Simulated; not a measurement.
**Formation energy and levels of the vacancy V_P (site 1) in CdP2 (Pna2_1)**

Aim: at which Fermi levels does V_P (site 1) in CdP2 (Pna2_1) change its charge? The model is a cell of 24 host atoms with 1 P taken out.

Program: an electronic-structure code. Level of theory: place-levels on LDA runs: charge-transition levels and formation energies with image-charge correction and potential alignment at the atomic sites; PAW set soft_1. Results are calculated unless marked as measured.

## 1. Starting point

The cell holds 23 atoms: 8 Cd and 15 P. Cell: a = 7.382 Å, b = 11.016 Å, c = 11.121 Å, α = 39.0°, β = 69.8°, γ = 71.3°. It derives from CdP2 (space group Pna2_1). Nearest the centre at fractional (0.417, 0.680, 0.314): P18 at 2.16 Å, P16 at 2.20 Å, Cd7 at 2.53 Å, Cd6 at 2.55 Å, P14 at 3.55 Å, P13 at 3.55 Å, Cd5 at 3.73 Å, Cd8 at 3.77 Å.

Screening for the image-charge correction: ε∞ = (9.62, 10.11, 10.42), ε0 = (11.36, 12.08, 11.43), from a response run on this crystal (DFPT, PBEsol) at that run's own cell.

The cell's shortest repeat is 7.4 Å.

## 2. The runs of each charge state

A transition level is the Fermi level at which two charge states cost the same, so each charge needs its own total energy, at its own relaxed structure.

Each atom starts 0.05 Å or so off its site in a random direction. Forces are taken on a 2×2×2 shifted mesh. The cell holds 1 electron more than the neutral one, with a uniform background that keeps it neutral on the whole.

The sampling was tested on the host first: at the k-points planned (1x1x1 shifted 0.25 0.25 0.25) its energy lies 0.088 eV an atom from the dense-mesh value, so the final energies take a denser sampling.

One state's input; the others differ in charge, spin, start and seed, and in occupations where the table says so.

Contents of qm1.relax/input.yaml:

```yaml
crystal:
  lattice:
    - [0.0, 5.33006564, 5.10757188]
    - [9.7600382, 0.0, 5.10757188]
    - [9.7600382, 5.33006564, 0.0]
  atoms:
    - { symbol: Cd, position: [0.14968593, 0.09758943, 0.25002365] }
    - { symbol: Cd, position: [0.64968593, 0.59758943, 0.75002365] }
    - { symbol: Cd, position: [0.34758943, 0.39968593, 0.25270099] }
    - { symbol: Cd, position: [0.84758943, 0.89968593, 0.75270099] }
    - { symbol: Cd, position: [0.24997635, 0.99729901, 0.85031407] }
    - { symbol: Cd, position: [0.74997635, 0.49729901, 0.35031407] }
    - { symbol: Cd, position: [0.24729901, 0.49997635, 0.65241057] }
    - { symbol: Cd, position: [0.74729901, -2.365e-05, 0.15241057] }
    - { symbol: P, position: [0.16055721, 0.43626097, 0.06991528] }
    - { symbol: P, position: [0.66055721, 0.93626097, 0.56991528] }
    - { symbol: P, position: [0.18626097, 0.91055721, 0.58326655] }
    - { symbol: P, position: [0.68626097, 0.41055721, 0.08326655] }
    - { symbol: P, position: [0.43008472, 0.16673345, 0.83944279] }
    - { symbol: P, position: [0.93008472, 0.66673345, 0.33944279] }
    - { symbol: P, position: [0.41673345, 0.68008472, 0.31373903] }
    - { symbol: P, position: [0.91673345, 0.18008472, 0.81373903] }
    - { symbol: P, position: [0.42124363, 0.98196383, 0.14015491] }
    - { symbol: P, position: [0.92124363, 0.48196383, 0.64015491] }
    - { symbol: P, position: [0.23196383, 0.67124363, 0.20663763] }
    - { symbol: P, position: [0.73196383, 0.17124363, 0.70663763] }
    - { symbol: P, position: [0.35984509, 0.04336237, 0.57875637] }
    - { symbol: P, position: [0.85984509, 0.54336237, 0.07875637] }
    - { symbol: P, position: [0.29336237, 0.60984509, 0.76803617] }
    - { symbol: P, position: [0.79336237, 0.10984509, 0.26803617] }
  supercell: [1, 1, 1]
  defects: [{ vacancy: 14 }]
total_charge: -1
basis:
  ecutwfc: 420
  xc_grid: 2
hamiltonian:
  xc: lda
  pseudopotentials: { kind: paw, paw: { folder: soft_1 }, xc_functional: pbe }
kpoints:
  mp_grid: { grid: [2, 2, 2], shift: [0.5, 0.5, 0.5] }
scf:
  occupations: { method: fixed }
  max_iter: 80
output:
  forces: true
  charged_corrections:
    epsilon: [9.62, 10.11, 10.42]
    static_epsilon: [11.36, 12.08, 11.43]
relax:
  f_tol: 0.02
  max_steps: 80
  random_displacement: { amplitude: 0.05, seed: 3829 }
checkpoint:
  write: "../qm1.relax.run"
  compress: false
  write_wavefunctions: true
  write_every: 100000
```

Command:

```console
> dft run input.yaml --threads 8 --pin off --max-ram 15073MiB --backend cpu --events-out ev --progress --plain --runs-dir out
```

The run of this state that the levels use, under LDA:

Contents of qm1.point/input.yaml:

```yaml
crystal:
  checkpoint: "../qm1.relax.run"
  host: checkpoint
total_charge: -1
basis:
  ecutwfc: 420
  xc_grid: 2
hamiltonian:
  xc: lda
  pseudopotentials: { kind: paw, paw: { folder: soft_1 }, xc_functional: pbe }
kpoints:
  mp_grid: { grid: [2, 2, 2], shift: [0.5, 0.5, 0.5] }
scf:
  occupations: { method: fixed }
  max_iter: 80
output:
  forces: true
  eigenvalues: true
  charged_corrections:
    epsilon: [9.62, 10.11, 10.42]
    static_epsilon: [11.36, 12.08, 11.43]
    defect_position: [0.416733, 0.680085, 0.313739]
  eigenstates: { localisation: true }
  populations: true
  band_densities: [{ bands: [v1, v1] }, { bands: [c1, c1] }]
  write_density: true
  write_potential: true
  volumetric_format: npy
checkpoint:
  write: "../qm1.point.run"
  compress: false
  write_wavefunctions: false
  write_every: 100000
```

Relaxations under LDA at a 2×2×2 shifted mesh; times on 8 threads of Arm Neoverse V2, shared host:

| charge | moment (μB) | occupations | outcome | steps | largest displacement against the far atoms (Å) | time |
| --- | --- | --- | --- | --- | --- | --- |
| −1 | 0 | fixed | converged | 10 | 0.59 | 41 s |
| 0 | 1 | fixed | converged | 6 | 0.41 | 49 s |
| +1 | 0 | fixed | converged | 8 | 0.61 | 32 s |
| −1 | 2 | fixed | converged | 11 | 1.09 | 92 s |
| +1 | 2 | fixed | converged | 9 | 0.36 | 80 s |

Single points under LDA at a 2×2×2 shifted mesh; times on 8 threads of Arm Neoverse V2, shared host:

| charge | moment (μB) | occupations | outcome | time |
| --- | --- | --- | --- | --- |
| −1 | 0 | fixed | converged | 9.2 s |
| 0 | 1 | fixed | converged | 18 s |
| +1 | 0 | fixed | converged | 9.4 s |
| −1 | 2 | fixed | converged | 19 s |
| +1 | 2 | fixed | converged | 19 s |

Distances (Å) from the ideal centre to the nearest atoms after relaxation with LDA:

| charge | moment (μB) | 1. | 2. | 3. | 4. | 5. | 6. |
| --- | --- | --- | --- | --- | --- | --- | --- |
| −1 | 0 | P 1.93 | Cd 1.95 | P 2.16 | Cd 2.90 | Cd 3.49 | P 3.61 |
| −1 | 2 | Cd 1.49 | P 2.10 | P 2.12 | Cd 2.46 | P 3.54 | Cd 3.60 |
| 0 | 1 | P 1.80 | P 2.00 | Cd 2.67 | Cd 2.93 | P 3.45 | P 3.56 |
| +1 | 0 | P 1.64 | P 1.75 | Cd 2.90 | Cd 3.10 | P 3.30 | Cd 3.47 |
| +1 | 2 | P 1.83 | P 1.98 | Cd 2.78 | Cd 2.86 | P 3.43 | P 3.43 |

## 3. Placing the levels, LDA, a 2×2×2 shifted mesh

A charged cell interacts with its images and the background, and its potential has another zero than the host's. place-levels removes the first by a point-charge model, screened by the static dielectric constant since the ions have relaxed around the charge, and the second by comparing potentials at atoms far from the defect.

The host is a run of the defect-free crystal in the same cutoffs, grids and k-points, so that basis and sampling errors cancel in part in the differences. Its band edges come from a run of the primitive cell that searches the zone for them. Chemical potentials are energies per atom of P (black phosphorus), run with the same functional and cutoff.

Contents of levels.point.yaml:

```yaml
host:
  run: host.point.run
  levels_from: { run: edges.point.run }
states: [qm1.point.run, q0_M1.point.run, qp1.point.run, qm1_M2.point.run, qp1_M2.point.run]
geometry_from:
  qm1.point.run: qm1.relax.run
  q0_M1.point.run: q0_M1.relax.run
  qp1.point.run: qp1.relax.run
  qm1_M2.point.run: qm1_M2.relax.run
  qp1_M2.point.run: qp1_M2.relax.run
  host.point.run: host.relax.run
chemical_potentials:
  P:
    energy: -725.958014
    dataset: "<sha256 of the dataset>"
epsilon: [9.62, 10.11, 10.42]
static_epsilon: [11.36, 12.08, 11.43]
vertical:
  - { from: qm1.point.run, to: qm1.point_neutral.run }
  - { from: qp1.point.run, to: qp1.point_neutral.run }
  - { from: qm1_M2.point.run, to: qm1_M2.point_neutral.run }
  - { from: qp1_M2.point.run, to: qp1_M2.point_neutral.run }
```

Command:

```console
> dft place-levels levels.point.yaml -- --threads 8 --pin off --max-ram 15073MiB
```

Numbers of over 12 decimals in the logs are rounded to 6 here.

The program printed:

```text
[... repeated set-up lines and file paths are left out, and long positions are rounded to six places ...]
(+1/0) 0.594 eV above the valence edge, 0.720 eV under the conduction edge
(0/-1) 0.626 eV above the valence edge, 0.687 eV under the conduction edge
formation energy of charge +1: +1.784 eV with the Fermi level at the valence edge
formation energy of charge 0: +2.377 eV with the Fermi level at the valence edge
formation energy of charge -1: +3.003 eV with the Fermi level at the valence edge
vertical -1 to 0: no energy, since no alignment is typed
  the change from vertical[0].from (qm1.point.run) to vertical[0].to (qm1.point_neutral.run): by its potential at epsilon [9.62, 10.11, 10.42] it stands at 0.357 0.006 0.184, with an rms radius of about 3.2 Å (1.5 2.3 1.7 Å across the planes of the cell's [...]
vertical +1 to 0: no energy, since no alignment is typed
  the change from vertical[1].from (qp1.point.run) to vertical[1].to (qp1.point_neutral.run): by its potential at epsilon [9.62, 10.11, 10.42] it stands at 0.315 0.590 0.224, with an rms radius of about 3.1 Å (1.7 2.2 1.3 Å across the planes of the cell's [...]
vertical -1 to 0: no energy, since no alignment is typed
  the change from vertical[2].from (qm1_M2.point.run) to vertical[2].to (qm1_M2.point_neutral.run): by its potential at epsilon [9.62, 10.11, 10.42] it stands at 0.457 0.526 0.349, with an rms radius of about 2.9 Å (1.8 1.5 1.7 Å across the planes of the [...]
vertical +1 to 0: no energy, since no alignment is typed
  the change from vertical[3].from (qp1_M2.point.run) to vertical[3].to (qp1_M2.point_neutral.run): by its potential at epsilon [9.62, 10.11, 10.42] it stands at 0.304 0.784 0.237, with an rms radius of about 4.3 Å (2.0 3.0 2.3 Å across the planes of the [...]
  edges by lda of host.levels_from (edges.point.run), its mesh sampled to repeats of 26.65 Å (the valence edge +0.197 eV and the conduction edge -0.093 eV from those of the host's own run), gap 1.313 eV; the host is sampled to repeats of 14.76 Å
  the defect's cells are sampled to repeats of 14.76 Å, like sampling
  charge +1: -75841.6203 eV with its correction of -0.234 eV, at epsilon [11.36, 12.08, 11.43], aligned at sites: -0.4450 eV, mean over 17 atomic sites at or beyond 3.69 Å from the host's site at [0.4165, 0.6802, 0.3137] by the defect at [0.4167, 0.6801, [...]
  charge 0: +0.000 eV for its dipole among its images, +0.079 omitted
  charge -1: -75825.1773 eV with its correction of +0.542 eV, at epsilon [11.36, 12.08, 11.43], aligned at sites: -0.3317 eV, mean over 17 atomic sites at or beyond 3.69 Å from the host's site at [0.4165, 0.6802, 0.3137] by the defect at [0.4167, 0.6801, [...]
  charge +1: states[4] (qp1_M2.point.run) stands 0.818 eV higher, with a moment of 2.00 μB against 0.00
  charge -1: states[3] (qm1_M2.point.run) stands 0.773 eV higher, with a moment of 2.00 μB against 0.00
  of states[2] (qp1.point.run): it parts from the run at its places by a charge that spreads by about 2.2 Å along one vector (1.2 Å or more is wide), by its potential at epsilon [9.62, 10.11, 10.42], taken for that of held ions (one typed too small widens [...]
  of states[1] (q0_M1.point.run): the far atoms show a dipole or second moment of the defect's charge, for which the correction takes or leaves out 0.079 eV: further moments aren't read, and the relaxed atoms' own pattern can pass for one, so compare a larger [...]
  of states[0] (qm1.point.run): it parts from the run at its places by a charge that spreads by about 2.3 Å along one vector (1.2 Å or more is wide), by its potential at epsilon [9.62, 10.11, 10.42], taken for that of held ions (one typed too small widens [...]
  of states[4] (qp1_M2.point.run): it parts from the run at its places by a charge that spreads by about 3 Å along one vector (1.2 Å or more is wide), by its potential at epsilon [9.62, 10.11, 10.42], taken for that of held ions (one typed too small widens [...]
  of states[3] (qm1_M2.point.run): it parts from the run at its places by a charge that spreads by about 1.8 Å along one vector (1.2 Å or more is wide), by its potential at epsilon [9.62, 10.11, 10.42], taken for that of held ions (one typed too small widens [...]
  of vertical[0].from (qm1.point.run): its displacements don't fall off away from the defect: farther atoms stand 0.077 Å off the host's places. [...]
  of vertical[0].to (qm1.point_neutral.run): its displacements don't fall off away from the defect: farther atoms stand 0.077 Å off the host's places. [...]
  of vertical[1].from (qp1.point.run): its displacements don't fall off away from the defect: farther atoms stand 0.089 Å off the host's places. [...]
  of vertical[1].to (qp1.point_neutral.run): its displacements don't fall off away from the defect: farther atoms stand 0.089 Å off the host's places. [...]
  of vertical[2].from (qm1_M2.point.run): its moments are held at its close (magnetization.spin_locking), by a field of 0.362 eV a Bohr magneton, and its energy and levels are of the state that this holds: a run that lets them go can end lower; [...]
  of vertical[3].from (qp1_M2.point.run): it set out from the moments of a save, which an earlier run chose (saved_moments_taken); [...]
  of vertical[3].to (qp1_M2.point_neutral.run): it set out from the moments of a save, which an earlier run chose (saved_moments_taken)
```

The job ended after 0.43 s (8 threads of Arm Neoverse V2, shared host).

Under LDA the gap is 1.31 eV, (+1/0) 0.59, (0/−1) 0.63 eV.

Levels between the charges placed, in eV above the valence top:

|  | gap (eV) | (+1/0) | (0/−1) |
| --- | --- | --- | --- |
| LDA | 1.31 | 0.59 | 0.63 |

Corrections by state:

| charge | moment (μB) | image terms and alignment (eV) | band filling (eV) | ε used | over the lowest of its charge, as the program ranks them, band filling apart (eV) |
| --- | --- | --- | --- | --- | --- |
| +1 | 0.0 | -0.234 | - | principal values (11.36, 11.43, 12.08) | 0.000 |
| 0 | 1.0 | 0.000 | - | - | 0.000 |
| −1 | 0.0 | 0.542 | - | principal values (11.36, 11.43, 12.08) | 0.000 |
| +1 | 2.0 | -0.290 | - | principal values (11.36, 11.43, 12.08) | 0.818 |
| −1 | 2.0 | 0.576 | - | principal values (11.36, 11.43, 12.08) | 0.773 |

The charged structures listed were also run neutral, and place-levels reads from each pair, by the potential or the spins, how wide the charge is by which they differ; that can be the carrier of either run.

| charge | rms radius (Å) | spread where it is widest against the cell (Å) | wide from (Å) | reading |
| --- | --- | --- | --- | --- |
| +1 | 3.1 | 2.21 | 1.20 | wide |
| −1 | 3.2 | 2.27 | 1.20 | wide |

The neutral runs of these pairs need not share the spin of the lowest neutral state, and very wide values only mean spread over the cell.

From the program's caveats on the states, each cut to its opening words:

- charge +1: it parts from the run at its places by a charge that spreads by about 2.2 Å along one vector (1.2 Å or more is wide), by its potential at epsilon [9.62, 10.11, [...]
- charge +1: its displacements don't fall off away from the defect: farther atoms stand 0.089 Å off the host's places
- charge 0 (1 μB): the far atoms show a dipole or second moment of the defect's charge, for which the correction takes or leaves out 0.079 eV: further moments aren't read, and [...]
- charge −1: it parts from the run at its places by a charge that spreads by about 2.3 Å along one vector (1.2 Å or more is wide), by its potential at epsilon [9.62, 10.11, [...]
- charge −1: the far atoms show a dipole or second moment of the defect's charge, for which the correction takes or leaves out 0.067 eV: further moments aren't read, and [...]
- charge −1: its displacements don't fall off away from the defect: farther atoms stand 0.077 Å off the host's places
- charge +1 (2 μB): it parts from the run at its places by a charge that spreads by about 3 Å along one vector (1.2 Å or more is wide), by its potential at epsilon [9.62, 10.11, [...]
- charge +1 (2 μB): the far atoms show a dipole or second moment of the defect's charge, for which the correction takes or leaves out 0.052 eV: further moments aren't read, and [...]
- charge +1 (2 μB): it set out from the moments of a save, which an earlier run chose
- charge +1 (2 μB): its moments are held at its close (magnetization.spin_locking), by a field of 0.262 eV a Bohr magneton, and its energy and levels are of the state that this [...]
- charge +1 (2 μB): filled levels lie above empty ones at the fixed electron count
- charge −1 (2 μB): it parts from the run at its places by a charge that spreads by about 1.8 Å along one vector (1.2 Å or more is wide), by its potential at epsilon [9.62, 10.11, [...]
- charge −1 (2 μB): its moments are held at its close (magnetization.spin_locking), by a field of 0.362 eV a Bohr magneton, and its energy and levels are of the state that this [...]

The host's formation energy from the elements is -0.118 eV per atom; it sets how far the chemical potentials can move.

Limit set by the element alone; other compounds of these elements are not counted. Chemical potentials from the elements' reference states: Cd 0.00 eV, P -0.18 eV. Formation energies (Cd-rich), with the Fermi level at the valence top and at the conduction bottom (gap 1.31 eV):

| charge | at valence top (eV) | at conduction bottom (eV) | correction included (eV) |
| --- | --- | --- | --- |
| +1 | 1.61 | 2.92 | -0.23 |
| 0 | 2.20 | 2.20 | 0.00 |
| −1 | 2.83 | 1.51 | 0.54 |

```csv
Fermi level (eV),lowest formation energy (eV)
0.00,1.61
0.12,1.73
0.24,1.85
0.36,1.96
0.48,2.08
0.60,2.20
0.72,2.11
0.84,1.99
0.96,1.87
1.07,1.75
1.19,1.63
1.31,1.51
```

Limit set by the element alone; other compounds of these elements are not counted. Chemical potentials from the elements' reference states: P 0.00 eV, Cd -0.35 eV. Formation energies (P-rich), with the Fermi level at the valence top and at the conduction bottom (gap 1.31 eV):

| charge | at valence top (eV) | at conduction bottom (eV) | correction included (eV) |
| --- | --- | --- | --- |
| +1 | 1.78 | 3.10 | -0.23 |
| 0 | 2.38 | 2.38 | 0.00 |
| −1 | 3.00 | 1.69 | 0.54 |

Fermi level (eV), lowest formation energy (eV) and a bar from the least value:
```
     0.00       1.78 ####
     0.12       1.90 #########
     0.24       2.02 ###############
     0.36       2.14 ####################
     0.48       2.26 #########################
     0.60       2.38 ##############################
     0.72       2.29 ##########################
     0.84       2.17 #####################
     0.96       2.05 ################
     1.07       1.93 ##########
     1.19       1.81 #####
     1.31       1.69
```

## 4. Levels against the band edges, LDA, cutoff 200

Contents of qm1.s0/input.yaml:

```yaml
crystal:
  checkpoint: "../qm1.relax.run"
  host: checkpoint
total_charge: -1
basis:
  ecutwfc: 200
  xc_grid: 2
hamiltonian:
  xc: lda
  pseudopotentials: { kind: paw, paw: { folder: soft_1 }, xc_functional: pbe }
kpoints:
  mp_grid: { grid: [2, 2, 2], shift: [0.5, 0.5, 0.5] }
scf:
  occupations: { method: fixed }
  max_iter: 80
output:
  forces: true
  eigenvalues: true
  charged_corrections:
    epsilon: [9.62, 10.11, 10.42]
    static_epsilon: [11.36, 12.08, 11.43]
    defect_position: [0.416733, 0.680085, 0.313739]
checkpoint:
  write: "../qm1.s0.run"
  compress: false
  write_wavefunctions: false
  write_every: 100000
```

The job ended after 2.9 s (8 threads; peak memory 0.73 GiB).

Contents of levels.s0.yaml:

```yaml
host:
  run: host.s0.run
  levels_from: { run: edges.s0.run }
states: [qm1.s0.run, q0_M1.s0.run, qp1.s0.run, qm1_M2.s0.run, qp1_M2.s0.run]
geometry_from:
  qm1.s0.run: qm1.relax.run
  q0_M1.s0.run: q0_M1.relax.run
  qp1.s0.run: qp1.relax.run
  qm1_M2.s0.run: qm1_M2.relax.run
  qp1_M2.s0.run: qp1_M2.relax.run
  host.s0.run: host.relax.run
```

Command:

```console
> dft place-levels levels.s0.yaml -- --threads 8 --pin off --max-ram 15073MiB
```

The program printed:

```text
(+1/0) 0.654 eV above the valence edge, 0.707 eV under the conduction edge; not on the lower envelope
(0/-1) 0.628 eV above the valence edge, 0.733 eV under the conduction edge; not on the lower envelope
[...]
edges by lda of host.levels_from (edges.s0.run), its mesh sampled to repeats of 26.65 Å (the valence edge +0.211 eV and the conduction edge -0.098 eV from those of the host's own run), gap 1.361 eV; the host is sampled to repeats of 14.76 Å
[... the lines on each state left out ...]
```

Wall time 0.21 s (8 threads).

Under LDA the gap is 1.36 eV, (+1/0) 0.65, (0/−1) 0.63 eV; the steps are inverted, so the lowest state changes at (+1/−1) 0.64 eV; the stage before (LDA) gave a gap of 1.31 eV and levels within 0.06 eV of these.

(Continued in part 2 of 2.)

[Logs are printed without paths, hosts, clocks, repeated set-up lines and the standing remarks that a program may print on its own settings, such as how far it seeks lower states.]

[Hosts, paths, dates, database ids (printed as entryN), source tags and the programs' standing remarks are cut or masked in the printed files.]

[Where a table of states has a column of steps, it counts the stored structures, which are thinned; the runs took as many ionic steps or more.]

[A defect's name tells the site on which it was built; relaxed atoms can leave that site.]

[For some hosts the program warned that the k-mesh of the response run may be too coarse for force constants and the static dielectric constant; such warnings are not shown here.]
